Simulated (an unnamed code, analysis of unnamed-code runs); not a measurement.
Computed results, one entry a study.

## CsCrF4 (P-62m): does an added electron stay on Cr?

The cell holds 54 atoms: 9 Cs, 9 Cr and 36 F. Cell: a = 9.581 Å, b = 9.581 Å, c = 11.675 Å, α = 90.0°, β = 90.0°, γ = 120.0°. It derives from CsCrF4 (space group P-62m). Nearest the centre at fractional (0.887, 0.000, 0.667): F49 at 0.57 Å, Cr40 at 1.88 Å, Cr41 at 1.89 Å, F50 at 2.38 Å, F51 at 2.39 Å, F54 at 2.68 Å, F53 at 2.68 Å, F36 at 2.69 Å. The cell carries charge −1.

```
method                                 : plane-wave PAW DFT, PBEsol+U; relaxation of all atoms of a supercell at fixed charge in a uniform background; PAW set soft_1 (and 2 further levels or steps)
program                                : the unnamed code and analysis of the unnamed code runs 0.2.0
settings of one run                    : cutoff 420 eV, 1×1×1 k-mesh, smearing width 0.01 eV, sites (40, 39), host order ferromagnetic, high spin, PAW set soft 1, cell from the host's, relaxed in a run of its own, Hubbard terms Cr d U_eff 5 eV
cost                                   : 2 runs, 2.4 min in all on 8 threads of Arm Neoverse V2, shared host (the runs of this entry)
notes                                  : The cell carries charge −1 in a uniform background. The run is spin-polarised, with a total moment of 28.00 μB a cell (absolute 29.83). One k-point samples the zone, so gaps and level spacings can miss the band edges. What this leaves open: sampling at the zone centre alone can move energies of charged and open-shell states by tenths of an eV or more in cells of this size; gap and trapping depend on the U chosen (Cr d 5.0 eV); spin–orbit coupling, which can matter with heavy atoms, is left out.
carrier trapped on the chosen site     : no
size of the moment change on that site : 0.10 μB
```

With PBEsol+U (5 eV) (Cr d 5.0 eV) the electron does not stay on the chosen Cr atom: it is spread over about 13 atoms in effect, so no hop between such sites was computed. The magnetic order was assumed and need not be the ground state; parallel spins on neighbours help a carrier to spread. The search for lower electronic states was switched off. Another U, a hybrid or another start may give another answer.

[Logs are printed without paths, hosts, clocks, repeated set-up lines and the standing remarks that a program may print on its own settings, such as how far it seeks lower states.]

[Hosts, paths, dates, database ids (printed as entryN), source tags and the programs' standing remarks are cut or masked in the printed files.]
